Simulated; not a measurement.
## Cl_N in GaN (F-43m), charge +2

How does the lattice of GaN (F-43m) respond to Cl_N at charge +2, and which states lie at the filling edge? The model is a cell of 54 host atoms with 1 N taken out and 1 Cl put in.

Calculated with an electronic-structure code; plane-wave PAW DFT, r2SCAN and PBEsol; relaxation and single points of a defect supercell at fixed charge in a uniform background.

### 1. The starting structure

The cell holds 54 atoms: 27 Ga, 26 N and 1 Cl. Its edges and angles: a = 9.542 Å, b = 9.542 Å, c = 9.542 Å, α = 60.0°, β = 60.0°, γ = 60.0°. It derives from GaN (space group F-43m). Nearest the centre at fractional (0.417, 0.417, 0.417): Cl28 at 0.00 Å, Ga45 at 1.95 Å, Ga33 at 1.95 Å, Ga29 at 1.95 Å, Ga27 at 1.95 Å, N46 at 3.18 Å, N34 at 3.18 Å, N44 at 3.18 Å. The cell carries charge +2.

As a file:

```xyz
54
Lattice="0.0000 6.7473 6.7473 6.7473 0.0000 6.7473 6.7473 6.7473 0.0000" Properties=species:S:1:pos:R:3 pbc="T T T"
Ga    0.0000    0.0000    0.0000
N     1.1245    1.1245    1.1245
Ga    2.2491    2.2491    0.0000
N     3.3736    3.3736    1.1245
Ga    4.4982    4.4982    0.0000
N     5.6227    5.6227    1.1245
Ga    2.2491    0.0000    2.2491
N     3.3736    1.1245    3.3736
Ga    4.4982    2.2491    2.2491
N     5.6227    3.3736    3.3736
Ga    6.7473    4.4982    2.2491
N     7.8718    5.6227    3.3736
Ga    4.4982    0.0000    4.4982
N     5.6227    1.1245    5.6227
Ga    6.7473    2.2491    4.4982
N     7.8718    3.3736    5.6227
Ga    8.9964    4.4982    4.4982
N    10.1209    5.6227    5.6227
Ga    0.0000    2.2491    2.2491
N     1.1245    3.3736    3.3736
Ga    2.2491    4.4982    2.2491
N     3.3736    5.6227    3.3736
Ga    4.4982    6.7473    2.2491
N     5.6227    7.8718    3.3736
Ga    2.2491    2.2491    4.4982
N     3.3736    3.3736    5.6227
Ga    4.4982    4.4982    4.4982
Cl    5.6227    5.6227    5.6227
Ga    6.7473    6.7473    4.4982
N     7.8718    7.8718    5.6227
Ga    4.4982    2.2491    6.7473
N     5.6227    3.3736    7.8718
Ga    6.7473    4.4982    6.7473
N     7.8718    5.6227    7.8718
Ga    8.9964    6.7473    6.7473
N    10.1209    7.8718    7.8718
Ga    0.0000    4.4982    4.4982
N     1.1245    5.6227    5.6227
Ga    2.2491    6.7473    4.4982
N     3.3736    7.8718    5.6227
Ga    4.4982    8.9964    4.4982
N     5.6227   10.1209    5.6227
Ga    2.2491    4.4982    6.7473
N     3.3736    5.6227    7.8718
Ga    4.4982    6.7473    6.7473
N     5.6227    7.8718    7.8718
Ga    6.7473    8.9964    6.7473
N     7.8718   10.1209    7.8718
Ga    4.4982    4.4982    8.9964
N     5.6227    5.6227   10.1209
Ga    6.7473    6.7473    8.9964
N     7.8718    7.8718   10.1209
Ga    8.9964    8.9964    8.9964
N    10.1209   10.1209   10.1209
```

The host's dielectric constants go in as inputs: 6.00 for the electrons alone, 10.56 with the ions, computed on the host (DFPT, PBEsol, on the r2SCAN cell), and a cell off the functional's own equilibrium shifts the ionic part.

The cell's shortest repeat is 9.5 Å.

### 2. Geometry, r2SCAN

Random displacements of about 0.05 Å break the site symmetry at the start, so that the relaxation can reach a distorted minimum if there is one. Forces are taken on a 2×2×2 shifted mesh. The cell holds 2 electrons fewer than the neutral one, with a uniform background that keeps it neutral on the whole.

qp2.relax/input.yaml

```yaml
crystal:
  lattice:
    - [0.0, 6.74729083, 6.74729083]
    - [6.74729083, 0.0, 6.74729083]
    - [6.74729083, 6.74729083, 0.0]
  atoms:
    - { symbol: Ga, position: [0.0, 0.0, 0.0] }
    - { symbol: "N", position: [0.08333333, 0.08333333, 0.08333333] }
    - { symbol: Ga, position: [0.0, 0.0, 0.33333333] }
    - { symbol: "N", position: [0.08333333, 0.08333333, 0.41666667] }
    - { symbol: Ga, position: [0.0, 0.0, 0.66666667] }
    - { symbol: "N", position: [0.08333333, 0.08333333, 0.75] }
    - { symbol: Ga, position: [0.0, 0.33333333, 0.0] }
    - { symbol: "N", position: [0.08333333, 0.41666667, 0.08333333] }
    - { symbol: Ga, position: [0.0, 0.33333333, 0.33333333] }
    - { symbol: "N", position: [0.08333333, 0.41666667, 0.41666667] }
    - { symbol: Ga, position: [0.0, 0.33333333, 0.66666667] }
    - { symbol: "N", position: [0.08333333, 0.41666667, 0.75] }
    - { symbol: Ga, position: [0.0, 0.66666667, 0.0] }
    - { symbol: "N", position: [0.08333333, 0.75, 0.08333333] }
    - { symbol: Ga, position: [0.0, 0.66666667, 0.33333333] }
    - { symbol: "N", position: [0.08333333, 0.75, 0.41666667] }
    - { symbol: Ga, position: [0.0, 0.66666667, 0.66666667] }
    - { symbol: "N", position: [0.08333333, 0.75, 0.75] }
    - { symbol: Ga, position: [0.33333333, 0.0, 0.0] }
    - { symbol: "N", position: [0.41666667, 0.08333333, 0.08333333] }
    - { symbol: Ga, position: [0.33333333, 0.0, 0.33333333] }
    - { symbol: "N", position: [0.41666667, 0.08333333, 0.41666667] }
    - { symbol: Ga, position: [0.33333333, 0.0, 0.66666667] }
    - { symbol: "N", position: [0.41666667, 0.08333333, 0.75] }
    - { symbol: Ga, position: [0.33333333, 0.33333333, 0.0] }
    - { symbol: "N", position: [0.41666667, 0.41666667, 0.08333333] }
    - { symbol: Ga, position: [0.33333333, 0.33333333, 0.33333333] }
    - { symbol: Cl, position: [0.41666667, 0.41666667, 0.41666667] }
    - { symbol: Ga, position: [0.33333333, 0.33333333, 0.66666667] }
    - { symbol: "N", position: [0.41666667, 0.41666667, 0.75] }
    - { symbol: Ga, position: [0.33333333, 0.66666667, 0.0] }
    - { symbol: "N", position: [0.41666667, 0.75, 0.08333333] }
    - { symbol: Ga, position: [0.33333333, 0.66666667, 0.33333333] }
    - { symbol: "N", position: [0.41666667, 0.75, 0.41666667] }
    - { symbol: Ga, position: [0.33333333, 0.66666667, 0.66666667] }
    - { symbol: "N", position: [0.41666667, 0.75, 0.75] }
    - { symbol: Ga, position: [0.66666667, 0.0, 0.0] }
    - { symbol: "N", position: [0.75, 0.08333333, 0.08333333] }
    - { symbol: Ga, position: [0.66666667, 0.0, 0.33333333] }
    - { symbol: "N", position: [0.75, 0.08333333, 0.41666667] }
    - { symbol: Ga, position: [0.66666667, 0.0, 0.66666667] }
    - { symbol: "N", position: [0.75, 0.08333333, 0.75] }
    - { symbol: Ga, position: [0.66666667, 0.33333333, 0.0] }
    - { symbol: "N", position: [0.75, 0.41666667, 0.08333333] }
    - { symbol: Ga, position: [0.66666667, 0.33333333, 0.33333333] }
    - { symbol: "N", position: [0.75, 0.41666667, 0.41666667] }
    - { symbol: Ga, position: [0.66666667, 0.33333333, 0.66666667] }
    - { symbol: "N", position: [0.75, 0.41666667, 0.75] }
    - { symbol: Ga, position: [0.66666667, 0.66666667, 0.0] }
    - { symbol: "N", position: [0.75, 0.75, 0.08333333] }
    - { symbol: Ga, position: [0.66666667, 0.66666667, 0.33333333] }
    - { symbol: "N", position: [0.75, 0.75, 0.41666667] }
    - { symbol: Ga, position: [0.66666667, 0.66666667, 0.66666667] }
    - { symbol: "N", position: [0.75, 0.75, 0.75] }
  host:
    repeats: [3, 3, 3]
    atoms:
      - { symbol: Ga, position: [0.0, 0.0, 0.0] }
      - { symbol: "N", position: [0.25, 0.25, 0.25] }
total_charge: 2
basis:
  ecutwfc: 500
  xc_grid: 2
hamiltonian:
  xc: r2scan
  pseudopotentials: { kind: paw, paw: { folder: soft_1 } }
kpoints:
  mp_grid: { grid: [2, 2, 2], shift: [0.5, 0.5, 0.5] }
scf:
  occupations: { method: fixed }
  max_iter: 100
output:
  forces: true
  charged_corrections:
    epsilon: 6.0
    static_epsilon: 10.56
    defect_position: [0.416667, 0.416667, 0.416667]
relax:
  f_tol: 0.02
  max_steps: 80
  random_displacement: { amplitude: 0.05, seed: 5434 }
checkpoint:
  write: "../qp2.relax.run"
  compress: false
  write_wavefunctions: true
  write_every: 100000
```

Started as:

```bash
$ dft run input.yaml --threads 4 --pin off --max-ram 15073MiB --backend cpu --events-out ev --progress --plain --runs-dir out
```

Numbers of over 12 decimals in the logs are rounded to 6 here.

What it wrote:

```text
[... repeated set-up lines and file paths are left out, and long positions are rounded to six places ...]
Engine: dft, x86_64-unknown-linux-gnu
Pseudopotentials: kind: paw
Pseudopotential: Ga, paw, valence charge 13, recommended cutoff 500 eV (meta_gga), soft_1/Ga.paw
Pseudopotential: N, paw, valence charge 5, recommended cutoff 500 eV (meta_gga), soft_1/N.paw
Pseudopotential: Cl, paw, valence charge 7, recommended cutoff 500 eV (meta_gga), soft_1/Cl.paw
Functional definition: r2SCAN
  parameter k0 = 0.174
  parameter k1 = 0.065
  parameter a1 = 4.9479
  exchange = r2scan_x(k0 = k0, k1 = k1, a1 = a1)
  correlation = r2scan_c
Crystal: 54 atoms, lattice volume = 614.353 Å³
Basis set: ecut = 500 eV, 15593 PW (Γ), exchange–correlation on 144×144×144 points (8 copies of the dense FFT grid, shifted against one another)
Bands: 297, of which v1, the nominal top of the filled ones, is band 243 counted from 1 (242 counted from 0)
Symmetry: 1 space group operations
k-points: 4 of 8 (time reversal used)
Non-local potential: Ga, projectors of the file, l = 0: 2, l = 1: 2, l = 2: 3, l = 3: 1
Non-local potential: N, projectors of the file, l = 0: 2, l = 1: 2, l = 2: 1
Non-local potential: Cl, projectors of the file, l = 0: 2, l = 1: 2, l = 2: 1
PAW form: soft (Blöchl's): semilocal exchange-correlation on the pseudo side does not see the compensation charge
PAW frozen core: Ga, regenerated for the run's functional (the file was generated under x = pbe(κ = 0.804, μ = 0.219515), c = pbe(β = 0.066725))
PAW frozen core: N, regenerated for the run's functional (the file was generated under x = pbe(κ = 0.804, μ = 0.219515), c = pbe(β = 0.066725))
PAW frozen core: Cl, regenerated for the run's functional (the file was generated under x = pbe(κ = 0.804, μ = 0.219515), c = pbe(β = 0.066725))
PAW one-centre angular grid: Ga, 590 points (default); XC on 160 Gauss nodes
PAW one-centre angular grid: N, 302 points (default); XC on 160 Gauss nodes
PAW one-centre angular grid: Cl, 302 points (default); XC on 160 Gauss nodes
Initial density: superposition of atomic densities (chi_scale 0.1, normalization cell, long waves kept (reshape's long-wave potential 0.08 eV rms))
Initial wavefunctions: pseudopotential atomic-orbital guess
Functional: x = r2scan, c = r2scan; τ floored in thin density (d = 2e-4 eV/Å³)
SCF iter   1: F=—  HF=-113496.148610 eV  |F-HF|=—  |Δ(HF+E_count)|=         —  Δρ=1.31e-1  dr2=9.51e1  dr2_τ=7.86e0  ethr=3.10e-3  ⟨swp⟩=4.2  Hψ=3287  notcnv=0  defer=205
preconditioner: auto → Resta (q_TF=auto, 2.624 Å⁻¹)  ε∞=4.3  [insulator: Δε(μ)=3.515 eV  Ē_g=18.242 eV  n_scr=168 (ndim 8)  ℏωp=33.0 eV  f_vac=0.000  ε∞_Penn≈4.3]
SCF iter   2: F=—  HF=-113473.372607 eV  |F-HF|=—  |Δ(HF+E_count)|=    2.28e1  Δρ=5.59e-2  dr2=1.39e1  dr2_τ=1.21e0  ethr=3.10e-3  ⟨swp⟩=4.0  Hψ=2308  notcnv=0  defer=207
SCF iter   3: F=—  HF=-113472.551247 eV  |F-HF|=—  |Δ(HF+E_count)|=   8.21e-1  Δρ=1.91e-2  dr2=1.89e0  dr2_τ=1.23e-1  ethr=2.86e-3  ⟨swp⟩=4.0  Hψ=2314  notcnv=0  defer=204
SCF iter   4: F=—  HF=-113472.378196 eV  |F-HF|=—  |Δ(HF+E_count)|=   1.73e-1  Δρ=5.07e-3  dr2=1.00e-1  dr2_τ=4.38e-3  ethr=3.89e-4  ⟨swp⟩=4.0  Hψ=2308  notcnv=0  defer=207
SCF iter   5: F=—  HF=-113472.434332 eV  |F-HF|=—  |Δ(HF+E_count)|=   5.61e-2  Δρ=1.43e-3  dr2=1.23e-2  dr2_τ=9.07e-4  ethr=2.06e-5  ⟨swp⟩=4.0  Hψ=1983  notcnv=0  defer=208
SCF iter   6: F=—  HF=-113472.427506 eV  |F-HF|=—  |Δ(HF+E_count)|=   6.83e-3  Δρ=5.63e-4  dr2=2.24e-3  dr2_τ=1.12e-4  ethr=2.53e-6  ⟨swp⟩=2.0  Hψ=1968  notcnv=0  defer=208
SCF iter   7: F=—  HF=-113472.427139 eV  |F-HF|=—  |Δ(HF+E_count)|=   3.67e-4  Δρ=1.67e-4  dr2=1.82e-4  dr2_τ=2.20e-5  ethr=4.60e-7  ⟨swp⟩=3.0  Hψ=2170  notcnv=0  defer=208
SCF iter   8: F=—  HF=-113472.427165 eV  |F-HF|=—  |Δ(HF+E_count)|=   2.68e-5  Δρ=6.29e-5  dr2=2.03e-5  dr2_τ=2.80e-6  ethr=3.75e-8  ⟨swp⟩=2.0  Hψ=1956  notcnv=0  defer=208
SCF iter   9: F=-113472.427172 eV  HF=-113472.427174 eV  |F-HF|=2.05e-6  |Δ(HF+E_count)|=   8.71e-6  Δρ=2.55e-5  dr2=4.81e-6  dr2_τ=3.23e-7  ethr=2.06e-9  ⟨swp⟩=4.0  Hψ=4097  notcnv=0
SCF 1 converged in 9 iterations: F = -113472.427172 eV  dr2 = 4.81e-6
  greatest PAW one-centre occupation: 0.994 electrons in one spin orbital (limit 2), on the Ga atom at site 28 (counted from 0), in its partial waves of l = 2
relax step   1: F+E_penalty+E_count = -113472.42717210 eV  Δ(F+E_penalty+E_count) = +0.000e0 eV  max|allowed force component| = 8.137e0 eV/Å  Δτ_max = 0.0000 Å  (9 SCF iters, dr2 threshold 1.00e-5 eV, accepted)
[... the SCF cycles and remarks between the steps are left out from here to the last step ...]
relax step   2: F+E_penalty+E_count = -113479.01202484 eV  Δ(F+E_penalty+E_count) = -6.585e0 eV  max|allowed force component| = 3.362e0 eV/Å  Δτ_max = 0.1975 Å  (7 SCF iters, dr2 threshold 1.00e-4 eV, accepted)
relax step   3: F+E_penalty+E_count = -113481.22328090 eV  Δ(F+E_penalty+E_count) = -2.211e0 eV  max|allowed force component| = 8.104e-1 eV/Å  Δτ_max = 0.1602 Å  (7 SCF iters, dr2 threshold 1.00e-4 eV, accepted)
relax step   4: F+E_penalty+E_count = -113481.35691329 eV  Δ(F+E_penalty+E_count) = -1.336e-1 eV  max|allowed force component| = 8.295e-2 eV/Å  Δτ_max = 0.0712 Å  (6 SCF iters, dr2 threshold 4.10e-5 eV, accepted)
relax step   5: F+E_penalty+E_count = -113481.35902943 eV  Δ(F+E_penalty+E_count) = -2.116e-3 eV  max|allowed force component| = 1.919e-3 eV/Å  Δτ_max = 0.0088 Å  (6 SCF iters, dr2 threshold 4.30e-7 eV, accepted)
iter 1 solved again at ethr=2.41e-11 eV; its pass at ethr=3.10e-3 eV (dr2=1.17e-7 eV) is discarded
SCF iter   1: F=—  HF=-113481.359029 eV  |F-HF|=—  |Δ(HF+E_count)|=         —  Δρ=4.22e-6  dr2=1.17e-7  dr2_τ=9.90e-9  ethr=2.41e-11  ⟨swp⟩=1.0  Hψ=3004  notcnv=0  defer=193
SCF iter   2: F=-113481.359029 eV  HF=-113481.359029 eV  |F-HF|=1.44e-8  |Δ(HF+E_count)|=   2.55e-8  Δρ=2.47e-6  dr2=4.31e-8  dr2_τ=1.48e-9  ethr=2.06e-11  ⟨swp⟩=2.0  Hψ=3750  notcnv=0
SCF 6 converged in 2 iterations: F = -113481.359029 eV  dr2 = 4.31e-8
relax step   6: F+E_penalty+E_count = -113481.35902948 eV  Δ(F+E_penalty+E_count) = -4.975e-8 eV  max|allowed force component| = 1.924e-3 eV/Å  Δτ_max = 0.0000 Å  (2 SCF iters, accepted)
NSCF: frozen V_eff on 4 k-points
the band table was solved once a step of the walk had ended and its energy, with any forces and stress, was formed, with the checks that follow a solve (4630 applications of the Hamiltonian). They found nothing against the state; [...]
iter 1 solved again at ethr=8.88e-12 eV; its pass at ethr=3.10e-3 eV (dr2=4.31e-8 eV) is discarded
SCF iter   1: F=—  HF=-113481.359029 eV  |F-HF|=—  |Δ(HF+E_count)|=         —  Δρ=2.47e-6  dr2=4.31e-8  dr2_τ=1.48e-9  ethr=8.88e-12  ⟨swp⟩=1.0  Hψ=3304  notcnv=0
SCF iter   2: F=-113481.359029 eV  HF=-113481.359029 eV  |F-HF|=5.30e-9  |Δ(HF+E_count)|=   1.56e-8  Δρ=1.70e-6  dr2=2.02e-8  dr2_τ=3.52e-10  ethr=8.87e-12  ⟨swp⟩=3.0  Hψ=3097  notcnv=0
SCF 7 converged in 2 iterations: F = -113481.359029 eV  dr2 = 2.02e-8
NSCF: frozen V_eff on 4 k-points
the band table was solved once a step of the walk had ended and its energy, with any forces and stress, was formed, with the checks that follow a solve (3599 applications of the Hamiltonian). They found nothing against the state; [...]
SCF converged after 2 iterations
Free energy (F): -113481.359029 eV
Harris-Foulkes:  -113481.359029 eV  (|F-HF|=5.30e-9)
Internal energy: -113481.359029 eV  (E = F + TS)
E sigma→0 (E₀):  -113481.359029 eV
Fermi energy:    9.544921 eV
--- Per-component energies (eV) ---
  E_band       = -341.478802
  E_kinetic    = 6506.717105
  E_local      = -38337.790917  (includes V_loc(G=0)·N_el)
  E_nonlocal   = -1439.743282
  E_hartree    = 24353.889919
  E_xc         = -3160.088884
  E_vxc        = -3806.186252  (∫ρ·V_xc dr)
  E_paw        = -58349.839301  (= ΣΔE_a)
  E_vpaw       = -12178.545792  (= ΣTr[D̂ρ^β])
  E_aug_tail   = 0.000567  (compensation charges beyond the density's cutoff)
  E_vtau       = 206.290586  (kinetic-family band-sum trace: ∫τ·v_τ [+ j·A + Jᵃ·Aᵃ] dr)
  E_ewald      = -43035.966380
  E_core_change = -18.537856  (= ΣΔE_core)
  E_smearing   = -0.000000  (= −TS)
  E_closure    = -0.000000  (closes the sum)
  E_deformation_potential = 36.532268  (in the stress; not in F)
  Σ components = -113481.359029   (vs F -113481.359029, Δ=0.00e0)
--- Forces (eV/Å), atoms counted from 1 ---
  atom   1  Ga    -0.00000238     0.00052931    -0.00026621
  atom   2  N     -0.00019392    -0.00071262    -0.00012296
  [... 24 atoms left out ...]
  atom  27  Ga    -0.00051595    -0.00041790    -0.00025402
  atom  28  Cl    -0.00200144    -0.00120879    -0.00193123
  atom  29  Ga     0.00023184     0.00016087    -0.00067658
  atom  30  N      0.00001274     0.00024615     0.00009639
  [... 2 atoms left out ...]
  atom  33  Ga    -0.00012820    -0.00106736     0.00059013
  atom  34  N      0.00009314     0.00012515     0.00030009
  [... 5 atoms left out ...]
  atom  40  N      0.00048521    -0.00049912     0.00096099
  [... 3 atoms left out ...]
  atom  44  N      0.00072224     0.00061028    -0.00114601
  atom  45  Ga    -0.00089934     0.00007918     0.00058199
  atom  46  N      0.00043469     0.00072866    -0.00016820
  [... 8 atoms left out ...]
  max |Σ_I F_I| component: 4.27e-3 eV/Å
--- Charged-cell corrections in eV (Makov–Payne, q = +2.000 e, ε = 10.560) ---
  F (periodic)     = -113481.359029  (uncorrected; the corrections below are reported, never added to it)
  E_corr1          = +0.926584  (monopole, q²α_M/2εL)
  F Makov-Payne    = -113480.432446  (F + E_corr1; no measured alignment; for a localised charge, not one spread in a band: unchecked)
  no potential alignment in this run, which stands beside a crystal: run the host's input off dft write-host-input, and read the two finished runs by dft place-levels (neither reads a slab, a wire or a sheet, whose cell leaves a vacuum)
--- Band table (eV) ---
  k-point 0: bands = ["-8.8845", "-7.1171", "-6.7365", "-6.6180", [... 289 left out ...] "18.9627", "19.1365", "19.2629", "20.0612"]
  k-point 1: bands = ["-8.8818", "-6.9694", "-6.8352", "-6.7159", [... 289 left out ...] "18.7038", "18.7621", "19.1495", "19.5214"]
  [... further k-points left out ...]
--- Relaxed structure (6 steps of the walk, 6 accepted, 0 SCFs on fresh bases) ---
  F+E_penalty+E_count = -113481.35902948 eV   max|allowed force component| = 1.924e-3 eV/Å
  atoms:
    - { symbol: Ga, position: [-0.000471, 0.000156, 4.0241132183126e-5] }
    - { symbol: N, position: [0.083187, 0.083810, 0.083708] }
    [... 24 atoms left out ...]
    - { symbol: Ga, position: [0.317139, 0.317754, 0.317627] }
    - { symbol: Cl, position: [0.416495, 0.417132, 0.416997] }
    - { symbol: Ga, position: [0.317145, 0.317745, 0.715155] }
    - { symbol: N, position: [0.417538, 0.418156, 0.751576] }
    [... 2 atoms left out ...]
    - { symbol: Ga, position: [0.317134, 0.715280, 0.317631] }
    - { symbol: N, position: [0.417532, 0.751699, 0.418039] }
    [... 5 atoms left out ...]
    - { symbol: N, position: [0.751063, 0.080529, 0.418030] }
    [... 3 atoms left out ...]
    - { symbol: N, position: [0.751073, 0.418143, 0.080411] }
    - { symbol: Ga, position: [0.714650, 0.317751, 0.317638] }
    - { symbol: N, position: [0.751070, 0.418154, 0.418040] }
    [... 8 atoms left out ...]
```

Wall time 6.5 min (4 threads of Intel Xeon Platinum 8259CL at 2.50GHz (Skylake/Cascade Lake), shared host); peak memory 5.3 GiB; 24 min of CPU time.

Step by step:

| step | energy less that of the first step (eV) | largest force component (eV/Å) |
| --- | --- | --- |
| 1 | 0.0000 | 8.1375 |
| 2 | -6.5849 | 3.3625 |
| 3 | -8.7961 | 0.8104 |
| 4 | -8.9297 | 0.0830 |
| 5 | -8.9319 | 0.0019 |
| 6 | -8.9319 | 0.0019 |

The atoms that moved most (Å, from the sites as typed, ahead of the random displacement, the mean shift of all atoms taken out):

| atom | dx | dy | dz | length |
| --- | --- | --- | --- | --- |
| Ga33 | 0.217 | -0.217 | 0.217 | 0.375 |
| Ga29 | 0.217 | 0.217 | -0.216 | 0.375 |
| Ga45 | -0.216 | 0.217 | 0.217 | 0.375 |
| Ga27 | -0.217 | -0.217 | -0.216 | 0.375 |
| N34 | 0.015 | 0.014 | 0.015 | 0.026 |
| N30 | 0.015 | 0.015 | 0.014 | 0.026 |
| N26 | -0.015 | -0.015 | 0.014 | 0.026 |
| N46 | 0.014 | 0.015 | 0.015 | 0.026 |

The largest force component ends at 0.0019 eV/Å, within the tolerance of 0.02 eV/Å. The energy fell by 8.93 eV, counted from the randomly displaced start.

Neighbours of Cl28 at the end:

| atom | distance (Å) |
| --- | --- |
| Ga27 | 2.323 |
| Ga33 | 2.323 |
| Ga45 | 2.323 |
| Ga29 | 2.323 |
| N10 | 3.202 |
| N26 | 3.202 |
| N16 | 3.202 |
| N22 | 3.202 |
| N12 | 3.202 |
| N32 | 3.202 |
| N44 | 3.202 |
| N40 | 3.202 |
| N24 | 3.202 |
| N34 | 3.202 |
| N46 | 3.202 |
| N30 | 3.202 |

[end of part 1 of 2]

[Logs are printed without paths, hosts, clocks, repeated set-up lines and the standing remarks that a program may print on its own settings, such as how far it seeks lower states.]

[Hosts, paths, dates, database ids (printed as entryN), source tags and the programs' standing remarks are cut or masked in the printed files.]

[A defect's name tells the site on which it was built; relaxed atoms can leave that site.]

[For some hosts the program warned that the k-mesh of the response run may be too coarse for force constants and the static dielectric constant; such warnings are not shown here.]
